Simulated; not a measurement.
All by the program, LDA, independent particles, without spin-orbit coupling, without spin polarisation; meshes and broadenings differ.

Question: Order these by least direct gap, lowest first.
A. PbSe (Fm-3m), 28.7 Å³ an atom
B. CaSe (Fm-3m), 25.8 Å³ an atom
C. ZrSe2 (P-3m1), 25.8 Å³ an atom
D. MoSe2 (P6_3/mmc), 20.1 Å³ an atom

Answer: A (0.18 eV), C (0.98 eV), D (1.37 eV), B (2.82 eV).

For reference: MoSe2, least direct gap 1.37 eV, ε∞ = 17.57 along the first axis, strongest peak along the first axis at 2.74 eV; CaSe, least direct gap 2.82 eV, ε∞ = 6.45 along the first axis, strongest peak along the first axis at 5.54 eV; ZrSe2, least direct gap 0.98 eV, ε∞ = 17.37 along the first axis, strongest peak along the first axis at 1.85 eV; PbSe, least direct gap 0.18 eV, ε∞ = 26.31 along the first axis, strongest peak along the first axis at 2.42 eV.

Wall times in the study that this comes from, which may hold more runs than are used here (cutoff 420 eV), on shared hosts:

| run | level | formula | atoms | k-mesh | dense mesh | hardware | wall time |
| --- | --- | --- | --- | --- | --- | --- | --- |
| SCF and bands | PBE | MoSe2 | 6 | 8×8×2 | – | 4 threads of Arm Neoverse V2 | 4.9 s |
| SCF and optical response | LDA | MoSe2 | 6 | 8×8×2 | 9×9×2 | 4 threads of Arm Neoverse V2 | 2.3 min |
| SCF and bands | PBE | CaSe | 2 | 7×7×7 | – | 4 threads of AMD EPYC 9R45 (Zen 5) | 5 s |
| SCF and optical response | LDA | CaSe | 2 | 7×7×7 | 8×8×8 | 4 threads of AMD EPYC 9R45 (Zen 5) | 2.4 s |
| SCF and bands | PBE | ZrSe2 | 3 | 7×7×4 | – | 4 threads of Intel Xeon Platinum 8259CL at 2.50GHz (Skylake/Cascade Lake) | 2 s |
| SCF and optical response | LDA | ZrSe2 | 3 | 7×7×4 | 9×9×4 | 4 threads of Intel Xeon Platinum 8259CL at 2.50GHz (Skylake/Cascade Lake) | 97 s |
| SCF and bands | PBE | PbSe | 2 | 6×6×6 | – | 4 threads of Arm Neoverse V1 | 1.1 s |
| SCF and optical response | LDA | PbSe | 2 | 6×6×6 | 10×10×10 | 4 threads of Arm Neoverse V1 | 19 s |
